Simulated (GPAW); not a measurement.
# Br K ELNES/XANES of CsBr (Pm-3m) from DFT, part 2 of 3

Aim: the dependence of the Br K near-edge features of CsBr (Pm-3m) on volume.

GPAW 26.7.0; X-ray absorption from dipole matrix elements to empty bands, plane-wave PAW PBE.

So far. Step 2 (The field without a hole): The mesh shows a gap of 4.53 eV, so the hole is first treated in a charged cell, without the excited electron.

The database entry behind the starting cell differs from later determinations by our own check (0.1 to 0.3 % short, probably kX units), so it need not match the best structure at ambient conditions.

## 4. Spectrum with FCH, Br atom 2

The holes are 6.1 Å apart. In GPAW the data set carries the hole's charge, so charge=0 means a charged cell and charge=-1 a neutral one. The excited electron is left out and a uniform background balances the charge. After the field has converged, empty bands are computed with the density fixed and the dipole matrix elements are summed.

The absorber has 8 Cs at 3.71 Å (cubic, site symmetry m-3m).

Input file xas.py:

```python
import numpy as np
from ase import Atoms
from ase.parallel import parprint, paropen
from gpaw import GPAW, PW, FermiDirac, Mixer, MixerDif, setup_paths
from gpaw.test import gen
setup_paths.insert(0, '.')
gen('Br', name='fch1s', xcname='PBE', corehole=(1, 0, 1), write_xml=True)
from gpaw.mpi import world
world.barrier()

atoms = Atoms('Cs2Br2',
    cell=[[4.286, 0, 4.286],
     [0, 4.286, 4.286],
     [-4.286, 0, 4.286]],
    scaled_positions=[[0, 0, 0],
     [0.5, 0, 0.5],
     [0.25, 0.5, 0.75],
     [0.75, 0.5, 0.25]],
    pbc=True)
atoms.calc = calc = GPAW(legacy_gpaw=True, mode=PW(430), xc='PBE', setups={2: 'fch1s'},
    kpts={'size': (4, 4, 4), 'gamma': True}, occupations=FermiDirac(0.02),
    charge=0, mixer=Mixer(0.1, 5, 50), maxiter=150,
    convergence={'density': 0.0001}, txt='scf.txt')
energy = atoms.get_potential_energy() + calc.get_reference_energy()
ef = calc.get_fermi_level()
out = dict(energy=energy, fermi=ef, forces=atoms.get_forces().tolist())
parprint(f'all-electron energy {energy:.4f} eV, Fermi level {ef:.4f} eV')
ev = np.array([[calc.get_eigenvalues(k, s) for k in range(len(calc.get_ibz_k_points()))] for s in range(calc.get_number_of_spins())])
out['homo'], out['lumo'], out['counts'] = ev[ev < ef].max(), ev[ev > ef].min(), sorted(set((ev < ef).sum((0, 2)).tolist()))
out['filled'] = (ev[:, 0] < ef).sum(1).tolist()

from ase.units import Ha
from gpaw.xas import dipole_matrix_elements
nb = int(calc.get_number_of_electrons() / 2) + 97
top, nb = nb, nb + 8 + nb // 12
nscf = calc.fixed_density(kpts={'size': (5, 5, 5), 'gamma': True}, nbands=nb,
    convergence={'bands': top, 'eigenstates': 1e-5}, maxiter=60, txt='nscf.txt')
cell = atoms.cell.array
ops = [cell.T @ U.T @ np.linalg.inv(cell.T) for U in nscf.wfs.kd.symmetry.op_scc]
filled = [16]  # bands filled in the ground state, by spin
E = np.arange(-6, 34, 0.1)
fwhm = np.interp(E, [4, 25], [2.52, 3.5])
Y, X, zero, highest = 0, 0, 1e9, 1e9
for spin in range(nscf.get_number_of_spins()):
    wfs = nscf.wfs
    A = dipole_matrix_elements(wfs.setups[2])
    eps = np.zeros((wfs.kd.nibzkpts, nb))
    d = np.zeros((3, A.shape[1], wfs.kd.nibzkpts, nb), complex)
    for kpt in wfs.kpt_u:
        if kpt.s == spin and 2 in kpt.P_ani:
            eps[kpt.k] = kpt.eps_n * Ha
            d[:, :, kpt.k] = (kpt.weight * wfs.nspins / 2) ** 0.5 * np.inner(A, kpt.P_ani[2])
    world.sum(eps)
    world.sum(d)
    T = np.einsum('amkn,bmkn->abkn', d, d.conj()).real
    T = sum(np.einsum('ai,ijkn,bj->abkn', R, T, R) for R in ops) / len(ops)
    empty = np.ones_like(eps, bool) & (np.arange(nb) >= filled[spin])
    zero, highest = min(zero, eps[empty].min()), min(highest, eps[:, top - 1].min())
    lines = [(eps, T, empty)] if spin == 0 else lines + [(eps, T, empty)]
for eps, T, empty in lines:
    f = np.einsum('aakn->akn', T).reshape(3, -1)
    x = eps.ravel() - zero
    w = np.interp(x, E, fwhm) / 2.35482
    g = np.exp(-0.5 * ((E[:, None] - x) / w) ** 2) / (w * (2 * np.pi) ** 0.5)
    Y = Y + (f * empty.ravel()) @ g.T
    X = X + (f * ~empty.ravel()) @ g.T
out.update(E=E.round(2).tolist(), xas=Y.tolist(), xes=X.tolist(), zero=zero, valid=highest - zero, nk=len(eps), nb=nb)
for i in range(0, len(E), 10):
    parprint(f'{E[i]:7.2f}', *(f'{v:10.3e}' for v in Y[:, i]))
import json
with paropen('out.json', 'w') as f:
    json.dump(out, f)
```

The run is started by

```console
OMP_NUM_THREADS=1 mpirun -n 2 gpaw python xas.py
```

Numbers of over 12 decimals in the logs are rounded to 6 here.

The program printed:

```text
Input parameters:
  convergence: {density: 0.0001}
  kpts: {gamma: True,
         size: (4, 4, 4)}
  maxiter: 150
  mixer: {backend: pulay,
          beta: 0.1,
          method: separate,
          nmaxold: 5,
          weight: 50}
  mode: {ecut: 430.0,
         name: pw}
  occupations: {fixmagmom: False,
                name: fermi-dirac,
                width: 0.02}
  setups: {2: fch1s}
  xc: PBE

Initialize ...

[... PAW data sets ...]

Reference energy: -551882.406490  # eV

Spin-paired calculation

[... convergence settings ...]
Symmetries present (total): 24
  [... symmetry matrices ...]

64 k-points: 4 x 4 x 4 Monkhorst-Pack grid + [1/8,1/8,1/8]
8 k-points in the irreducible part of the Brillouin zone
       k-points in crystal coordinates                weights
   0:     0.00000000    0.00000000    0.00000000          1/64
   1:     0.25000000    0.25000000    0.00000000          8/64
   2:     0.25000000    0.25000000    0.25000000          6/64
   3:     0.50000000    0.25000000    0.00000000         12/64
   4:     0.50000000    0.25000000    0.50000000          6/64
   5:     0.50000000    0.50000000    0.00000000          4/64
   6:     0.50000000    0.50000000    0.25000000         24/64
   7:     0.50000000    0.50000000    0.50000000          3/64

Wave functions: Plane wave expansion
  Cutoff energy: 430.000 eV
  Number of coefficients (min, max): 3143, 3250
  Pulay-stress correction: 0.000000 eV/Ang^3 (de/decut=0.000000)
  Using FFTW library
  Wavefunction extrapolation:
    Improved wavefunction reuse through dual PAW basis

Occupation numbers: Fermi-Dirac:
  width: 0.0200  # eV

Eigensolver
   Davidson(niter=2)

Densities:
  Coarse grid: 30*30*30 grid
  Fine grid: 60*60*60 grid
  Total Charge: 1.000000

Density mixing:
  Method: separate
  Backend: pulay
  Linear mixing parameter: 0.1
  old densities: 5
  Width of damping distribution: 1.1
  Damping of long wavelength oscillations: 50

[... Hamiltonian set-up ...]
Number of atoms: 4
Number of atomic orbitals: 18
Number of bands in calculation: 18
Number of valence electrons: 32
Bands to converge: occupied

... initialized

Initializing position-dependent things.

Density initialized from atomic densities
Creating initial wave functions:
  18 bands from LCAO basis set

         Br        Br

            Cs

            Cs

Atomic positions and initial magnetic moments

Positions:
   0 Cs     0.000000    0.000000    0.000000    ( 0.0000,  0.0000,  0.0000)
   1 Cs     0.000000    0.000000    4.286000    ( 0.0000,  0.0000,  0.0000)
   2 Br    -2.143000    2.143000    6.429000    ( 0.0000,  0.0000,  0.0000)
   3 Br     2.143000    2.143000    6.429000    ( 0.0000,  0.0000,  0.0000)

Unit cell:
           periodic     x           y           z      points  spacing
  1. axis:    yes    4.286000    0.000000    4.286000    30     0.1650
  2. axis:    yes    0.000000    4.286000    4.286000    30     0.1429
  3. axis:    yes   -4.286000    0.000000    4.286000    30     0.1650

  Lengths:   6.061319   6.061319   6.061319
  Angles:   60.000000  90.000000  60.000000

Effective grid spacing dv^(1/3) = 0.1800

iter:   1   -30.317815
iter:   2   -29.332493   -2.29  -1.03
iter:   3   -27.216441   -1.17  -1.10
iter:   4   -27.239120   -2.98  -1.48
iter:   5   -27.171281   -2.54  -1.56
iter:   6   -27.155677   -3.55  -2.02
iter:   7   -27.144782   -3.27  -2.15
iter:   8   -27.144681c  -4.25  -2.21
iter:   9   -27.144319c  -4.78  -2.82
iter:  10   -27.146400c  -3.97  -2.73
iter:  11   -27.144544c  -4.40  -2.55
iter:  12   -27.144531c  -5.42  -3.31
iter:  13   -27.144551c  -5.78  -3.44
iter:  14   -27.144531c  -6.31  -3.37
iter:  15   -27.144527c  -6.33  -3.62
iter:  16   -27.144524c  -7.12  -3.80
iter:  17   -27.144524c  -7.46c -4.09c

Converged after 17 iterations.

Dipole moment: (-0.776670, -0.000000, 0.000000) |e|*Ang

Energy contributions relative to reference atoms: (reference = -551882.406490)

Kinetic:         +4.087810
Potential:      -18.310848
External:        +0.000000
XC:             -12.703187
Entropy (-ST):   -0.000000
Local:           -0.218299
SIC:             +0.000000
--------------------------
Free energy:    -27.144524
Extrapolated:   -27.144524

Showing only first 2 kpts
 Kpt  Band  Eigenvalues  Occupancy
  0    14      2.32490    2.00000
  0    15      2.32490    2.00000
  0    16      6.84760    0.00000
  0    17     10.42297    0.00000

  1    14      2.33446    2.00000
  1    15      2.33446    2.00000
  1    16      7.73571    0.00000
[...]
Fermi level: 4.25079

Gap: 4.347 eV
Transition (v -> c):
  (s=0, k=7, n=15, [0.50, 0.50, 0.50]) -> (s=0, k=0, n=16, [0.00, 0.00, 0.00])
Direct/indirect transitions are different
Direct gap: 4.523 eV
Transition at: (s=0, k=0, n=15, [0.00, 0.00, 0.00])

Forces in eV/Ang:
  0 Cs   -0.00000   -0.00000   -0.00000
  1 Cs    0.00000    0.00000   -0.00000
  2 Br   -0.00000    0.00000   -0.00000
  3 Br   -0.00000   -0.00000   -0.00000
Scalar-relativistic atomic PBE calculation for Br (Bromine, Z=35)
Core hole in 1s state (1s occupation: 1.0)
600 radial gridpoints.
|------------------------------------------------|
|------------------------------------------------|
[... the atom generator's iteration count ...]

Energy contributions:
-------------------------
Kinetic:    +2146.133069
XC:           -81.240273
Potential:  -4173.569132
-------------------------
Total:      -2108.676336

state      eigenvalue         ekin         rmax
-----------------------------------------------
1s^1.0 :  -505.030506   633.827042        0.028
2s^2.0 :   -67.688277   127.898969        0.156
2p^6.0 :   -60.887224   125.678117        0.124
3s^2.0 :    -9.946499    31.095778        0.472
3p^6.0 :    -7.598911    28.722583        0.464
3d^10.0:    -3.456747    23.929119        0.411
4s^2.0 :    -1.228666     5.087703        1.343
4p^5.0 :    -0.719928     3.689148        1.520
-----------------------------------------------
(units: Bohr and Hartree)

Generating PAW setup
Kinetic energy of the core from tauc = 2143.050919599077
Cutoffs:
rc(s)=2.100
rc(p)=2.100
rc(d)=2.100
rc(vbar)=1.890
rc(comp)=2.100
rc(nct)=2.100

Kinetic energy of the core states: 2117.511921
Charge: 1.0
Core electrons: 27.0
Valence electrons: 7.0
Pseudo-core charge: 0.189165
Shape function alpha=2.268
Pseudo-electron charge 7.724433
state    eigenvalue         norm
--------------------------------
4s(2) :    -1.228666     1.298287
*s    :    -0.228666
4p(5) :    -0.719928     0.987739
*p    :     0.280072
*d    :     0.000000
--------------------------------

Diagonalizing with gridspacing h=0.050

state   all-electron     PAW
-------------------------------
4s:      -1.228666    -1.229545
4p:      -0.719928    -0.720459
*d:                   -0.136711
*f:                   -0.017087
-------------------------------
all-electron energy -551909.5510 eV, Fermi level 4.2508 eV
[...]
31.00  6.843e-08  6.843e-08  6.843e-08
  32.00  6.299e-08  6.299e-08  6.299e-08
  33.00  6.099e-08  6.099e-08  6.099e-08
```

Wall time 48 s (2 MPI ranks of Arm Neoverse V2, shared host); peak memory 0.27 GiB; 96 s of CPU time.

The Br K spectrum, Br atom 2, full core hole (charged cell) (energy from the lowest empty level; intensity scaled to a mean of 1 over the first 20 eV):

```
E (eV)  intensity
 -2.00       0.00
 -1.25       0.01
 -0.50       0.05
  0.25       0.17
  1.00       0.42
  1.75       0.80
  2.50       1.26
  3.25       1.63
  4.00       1.67
  4.75       1.35
  5.50       0.92
  6.25       0.66
  7.00       0.64
  7.75       0.73
  8.50       0.80
  9.25       0.83
 10.00       0.87
 10.75       0.92
 11.50       0.95
 12.25       0.97
 13.00       1.02
 13.75       1.10
 14.50       1.19
 15.25       1.24
 16.00       1.24
 16.75       1.19
 17.50       1.11
 18.25       1.05
 19.00       1.02
 19.75       1.01
 20.50       1.01
 21.25       1.04
 22.00       1.10
 22.75       1.15
 23.50       1.18
 24.25       1.19
 25.00       1.18
 25.75       1.18
 26.50       1.20
 27.25       1.25
 28.00       1.28
 28.75       1.27
 29.50       1.21
 30.25       1.11
```

Main maxima below 30 eV (height): 3.8 eV (1.70), 15.6 eV (1.25) and 28.2 eV (1.29). A K edge sees empty p states on the absorber.

The energy difference (zero at 13514 eV) isn't read as a photon energy: for so heavy an absorber the terms left out (the hole's spin, the functional's error) amount to tens of eV or more.

## 5. Supercell without a hole, the energy reference

The cell changes for the next run, so it gets a reference energy of its own.

The cell differs from the one that the last finished run ended in (a 6.061 → 5.874 Å, b 6.061 → 5.874 Å, c 6.061 → 5.874 Å).

Input file scf.py:

```python
import numpy as np
from ase import Atoms
from ase.parallel import parprint, paropen
from gpaw import GPAW, PW, FermiDirac, Mixer, MixerDif, setup_paths
from gpaw.test import gen
setup_paths.insert(0, '.')
gen('Br', name='nch1s', xcname='PBE', corehole=(1, 0, 0), write_xml=True)
from gpaw.mpi import world
world.barrier()

atoms = Atoms('Cs2Br2',
    cell=[[4.15335734, 0, 4.15335734],
     [0, 4.15335734, 4.15335734],
     [-4.15335734, 0, 4.15335734]],
    scaled_positions=[[0, 0, 0],
     [0.5, 0, 0.5],
     [0.25, 0.5, 0.75],
     [0.75, 0.5, 0.25]],
    pbc=True)
atoms.calc = calc = GPAW(legacy_gpaw=True, mode=PW(430), xc='PBE', setups={2: 'nch1s'},
    kpts={'size': (4, 4, 4), 'gamma': True}, occupations=FermiDirac(0.02),
    charge=0, mixer=Mixer(0.1, 5, 50), maxiter=150,
    convergence={'density': 0.0001}, txt='scf.txt')
energy = atoms.get_potential_energy() + calc.get_reference_energy()
ef = calc.get_fermi_level()
out = dict(energy=energy, fermi=ef, forces=atoms.get_forces().tolist())
parprint(f'all-electron energy {energy:.4f} eV, Fermi level {ef:.4f} eV')
ev = np.array([[calc.get_eigenvalues(k, s) for k in range(len(calc.get_ibz_k_points()))] for s in range(calc.get_number_of_spins())])
out['homo'], out['lumo'], out['counts'] = ev[ev < ef].max(), ev[ev > ef].min(), sorted(set((ev < ef).sum((0, 2)).tolist()))
out['filled'] = (ev[:, 0] < ef).sum(1).tolist()
import json
with paropen('out.json', 'w') as f:
    json.dump(out, f)
```

The run is started by

```console
OMP_NUM_THREADS=1 mpirun -n 2 gpaw python scf.py
```

The program printed:

```text
Input parameters:
  convergence: {density: 0.0001}
  kpts: {gamma: True,
         size: (4, 4, 4)}
  maxiter: 150
  mixer: {backend: pulay,
          beta: 0.1,
          method: separate,
          nmaxold: 5,
          weight: 50}
  mode: {ecut: 430.0,
         name: pw}
  occupations: {fixmagmom: False,
                name: fermi-dirac,
                width: 0.02}
  setups: {2: nch1s}
  xc: PBE

Initialize ...

[...]
4s(2) :    -0.739423     1.281786
*s    :     0.260577
4p(5) :    -0.288869     1.012387
*p    :     0.711131
*d    :     0.000000
--------------------------------

Diagonalizing with gridspacing h=0.050

state   all-electron     PAW
-------------------------------
4s:      -0.739423    -0.739830
4p:      -0.288869    -0.289260
*d:                    0.042394
*f:                    0.074501
-------------------------------
all-electron energy -565416.3901 eV, Fermi level 5.0719 eV
[key lines of the parts left out:]
Converged after 16 iterations.
Dipole moment: (-0.000000, -0.000000, 0.000000) |e|*Ang
Free energy:    -11.740839
Fermi level: 5.07194
```

Elapsed: 8.6 s, on 2 MPI ranks; peak memory 0.2 GiB.

Reference energy: -565416.390 eV with the cores included.

## 6. Spectrum with FCH, Br atom 2

Shorter bonds are expected to push antibonding states and scattering resonances up, and longer ones down; the cell is scaled to test that.

Changed against the first core-hole run: volume scale from 1 to 0.91.

xas.py: that of step 4 with these lines changed.

```diff
@@ -11,5 +11,5 @@
 atoms = Atoms('Cs2Br2',
-    cell=[[4.286, 0, 4.286],
-     [0, 4.286, 4.286],
-     [-4.286, 0, 4.286]],
+    cell=[[4.15335734, 0, 4.15335734],
+     [0, 4.15335734, 4.15335734],
+     [-4.15335734, 0, 4.15335734]],
     scaled_positions=[[0, 0, 0],
@@ -33,3 +33,3 @@
 from gpaw.xas import dipole_matrix_elements
-nb = int(calc.get_number_of_electrons() / 2) + 97
+nb = int(calc.get_number_of_electrons() / 2) + 88
 top, nb = nb, nb + 8 + nb // 12
```

The run is started by

```console
OMP_NUM_THREADS=1 mpirun -n 2 gpaw python xas.py
```

The program printed:

```text
Input parameters:
  convergence: {density: 0.0001}
  kpts: {gamma: True,
         size: (4, 4, 4)}
  maxiter: 150
  mixer: {backend: pulay,
          beta: 0.1,
          method: separate,
          nmaxold: 5,
          weight: 50}
  mode: {ecut: 430.0,
         name: pw}
  occupations: {fixmagmom: False,
                name: fermi-dirac,
                width: 0.02}
  setups: {2: fch1s}
  xc: PBE

Initialize ...

[...]
*p    :     0.280072
*d    :     0.000000
--------------------------------

Diagonalizing with gridspacing h=0.050

state   all-electron     PAW
-------------------------------
4s:      -1.228666    -1.229545
4p:      -0.719928    -0.720459
*d:                   -0.136711
*f:                   -0.017087
-------------------------------
all-electron energy -551910.0915 eV, Fermi level 5.2302 eV
[...]
32.00  7.721e-08  7.721e-08  7.721e-08
  33.00  6.899e-08  6.899e-08  6.899e-08
[key lines of the parts left out:]
Converged after 18 iterations.
Dipole moment: (-0.700825, -0.000000, 0.000000) |e|*Ang
Free energy:    -27.684964
Fermi level: 5.23017
```

It took 42 s on 2 MPI ranks; peak memory 0.26 GiB.

```
E (eV)  first run  this run
  -2.0       0.00      0.00
  -1.0       0.02      0.03
   0.0       0.12      0.15
   1.0       0.42      0.47
   2.0       0.95      1.01
   3.0       1.53      1.57
   4.0       1.67      1.69
   5.0       1.20      1.25
   6.0       0.72      0.78
   7.0       0.64      0.66
   8.0       0.76      0.77
   9.0       0.82      0.84
  10.0       0.87      0.89
  11.0       0.93      0.95
  12.0       0.96      0.96
  13.0       1.02      0.95
  14.0       1.13      0.99
  15.0       1.23      1.09
  16.0       1.24      1.16
  17.0       1.16      1.17
  18.0       1.07      1.11
  19.0       1.02      1.03
  20.0       1.01      0.99
  21.0       1.03      0.99
  22.0       1.10      1.02
  23.0       1.17      1.08
  24.0       1.19      1.15
  25.0       1.18      1.17
  26.0       1.18      1.14
  27.0       1.23      1.12
  28.0       1.28      1.13
  29.0       1.26      1.21
  30.0       1.14      1.26
```

The scaled spectrum changes by 6 % r.m.s. The highest intensity below 24 eV goes from 3.8 eV (1.70) to 3.6 eV (1.72).

The photon energy of the zero moves by +0.40 eV.

## 7. Supercell without a hole, the energy reference

The cell changes for the next run, so it gets a reference energy of its own.

The cell differs from the one that the last finished run ended in (a 5.874 → 6.121 Å, b 5.874 → 6.121 Å, c 5.874 → 6.121 Å).

scf.py: that of step 5 with these lines changed.

```diff
@@ -11,5 +11,5 @@
 atoms = Atoms('Cs2Br2',
-    cell=[[4.15335734, 0, 4.15335734],
-     [0, 4.15335734, 4.15335734],
-     [-4.15335734, 0, 4.15335734]],
+    cell=[[4.3284384, 0, 4.3284384],
+     [0, 4.3284384, 4.3284384],
+     [-4.3284384, 0, 4.3284384]],
     scaled_positions=[[0, 0, 0],
```

The run is started by

```console
OMP_NUM_THREADS=1 mpirun -n 2 gpaw python scf.py
```

The program printed:

```text
Input parameters:
  convergence: {density: 0.0001}
  kpts: {gamma: True,
         size: (4, 4, 4)}
  maxiter: 150
  mixer: {backend: pulay,
          beta: 0.1,
          method: separate,
          nmaxold: 5,
          weight: 50}
  mode: {ecut: 430.0,
         name: pw}
  occupations: {fixmagmom: False,
                name: fermi-dirac,
                width: 0.02}
  setups: {2: nch1s}
  xc: PBE

Initialize ...

[...]
4s(2) :    -0.739423     1.281786
*s    :     0.260577
4p(5) :    -0.288869     1.012387
*p    :     0.711131
*d    :     0.000000
--------------------------------

Diagonalizing with gridspacing h=0.050

state   all-electron     PAW
-------------------------------
4s:      -0.739423    -0.739830
4p:      -0.288869    -0.289260
*d:                    0.042394
*f:                    0.074501
-------------------------------
all-electron energy -565416.5980 eV, Fermi level 3.7532 eV
[key lines of the parts left out:]
Converged after 17 iterations.
Dipole moment: (-0.000000, 0.000000, 0.000000) |e|*Ang
Free energy:    -11.948648
Fermi level: 3.75320
```

It took 9.1 s on 2 MPI ranks; peak memory 0.2 GiB; 18 s of CPU time.

Reference energy: -565416.598 eV with the cores included.

(Continued in part 3 of 3.)

[Banner, clock and machine lines of the logs are left out without a mark of their own.]

[Logs are printed without paths, hosts, clocks, repeated set-up lines and the standing remarks that a program may print on its own settings, such as how far it seeks lower states.]

[Hosts, paths, dates, database ids (printed as entryN), source tags and the programs' standing remarks are cut or masked in the printed files.]

[Lists of maxima count a maximum above −3 eV only where it reaches 4 % of the highest in the window and stands out from its surroundings by 2 % of it (1.5 % where it reaches 55 %); shoulders and weaker maxima are passed over, and of the rest the first, up to two pre-edge ones and the few strongest are named.]
